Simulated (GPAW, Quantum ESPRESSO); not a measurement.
The O K edge of atom 2 in PbO2 (Fm-3m), with 4 Pb at 2.34 Å (tetrahedral, site symmetry -43m), was computed in 2 ways: excited-electron core hole (neutral cell) and no core hole. Program and functional: Quantum ESPRESSO XSpectra, LDA, without spin-orbit coupling, Lorentzian half width 0.3 eV up to 4 eV, rising linearly to 2.5 eV at 25 eV; cells of 3 and 12 atoms (the run without a hole in the smaller).

Each run is counted from its own lowest empty level or Fermi level and scaled to a mean of 1 over its first 20 eV.

```csv
E (eV),run 1,run 2
-2.0,0.06,0.06
-1.0,0.11,0.13
0.0,0.45,0.86
1.0,0.95,2.07
2.0,3.64,0.24
3.0,0.67,0.14
4.0,0.20,0.21
5.0,0.23,0.95
6.0,0.60,1.59
7.0,1.17,1.87
8.0,1.36,2.07
9.0,1.96,1.16
10.0,1.63,0.69
11.0,0.99,0.55
12.0,0.65,0.55
13.0,0.55,0.68
14.0,0.57,0.86
15.0,0.69,0.95
16.0,0.75,1.10
17.0,0.83,1.19
18.0,0.97,1.14
19.0,1.01,1.07
20.0,0.97,0.99
21.0,0.92,0.86
22.0,0.85,0.73
23.0,0.74,0.67
24.0,0.65,0.65
25.0,0.61,0.65
26.0,0.58,0.66
27.0,0.57,0.68
28.0,0.57,0.72
29.0,0.58,0.79
30.0,0.62,0.84
31.0,0.67,0.85
32.0,0.69,0.81
```

Question: Which run is which?

Run 1: no core hole (area from −2 to 6 eV 6.4, main maxima 2.1 eV (3.88), 9.1 eV (1.98) and 18.8 eV (1.02)). Run 2: excited-electron core hole (neutral cell) (area from −2 to 6 eV 5.3, main maxima 0.8 eV (2.48), 7.6 eV (2.24) and 17.0 eV (1.19)). With each curve scaled to its own mean, the area from −2 to 6 eV with the hole is 5.3 against 6.4, and the centre of weight from −1 to 20 eV moves by +0.7 eV (first and strongest maxima below 20 eV: 2.1 eV (3.88), 9.1 eV (1.98) and 18.8 eV (1.02) without the hole, 0.8 eV (2.48), 7.6 eV (2.24) and 17.0 eV (1.19) with it): the near-edge weight falls against the higher-lying part.

Measured cost of this study's runs, whether or not they are used above (LDA, PbO2, cutoff 50 Ry), on shared hosts:

| program | run | atoms | k-mesh | core hole | hardware | wall time |
| --- | --- | --- | --- | --- | --- | --- |
| Quantum ESPRESSO's pw.x | SCF | 3 | 9×9×9 | – | 4 MPI ranks of Arm Neoverse V2 | 9.5 s |
| Quantum ESPRESSO's xspectra.x | a stored spectrum broadened anew | 3 | 9×9×9 | – | 1 thread of Arm Neoverse V2 | 6.1 s |
| Quantum ESPRESSO's pw.x | SCF | 12 | 5×5×5 | XCH | 4 MPI ranks of Arm Neoverse V2 | 36 s |
| Quantum ESPRESSO's xspectra.x | a stored spectrum broadened anew | 12 | 6×6×6 | XCH | 1 thread of Arm Neoverse V2 | 2.5 s |

Each time is that of one step. Some steps read the files of earlier runs, which need not all be listed here.

[Banner, clock and machine lines of the logs are left out without a mark of their own.]

[Logs are printed without paths, hosts, clocks, repeated set-up lines and the standing remarks that a program may print on its own settings, such as how far it seeks lower states.]

[Hosts, paths, dates, database ids (printed as entryN), source tags and the programs' standing remarks are cut or masked in the printed files.]

[Lists of maxima count a maximum above −3 eV only where it reaches 4 % of the highest in the window and stands out from its surroundings by 2 % of it (1.5 % where it reaches 55 %); shoulders and weaker maxima are passed over, and of the rest the first, up to two pre-edge ones and the few strongest are named.]

[This study's Quantum ESPRESSO runs used version 7.5.]
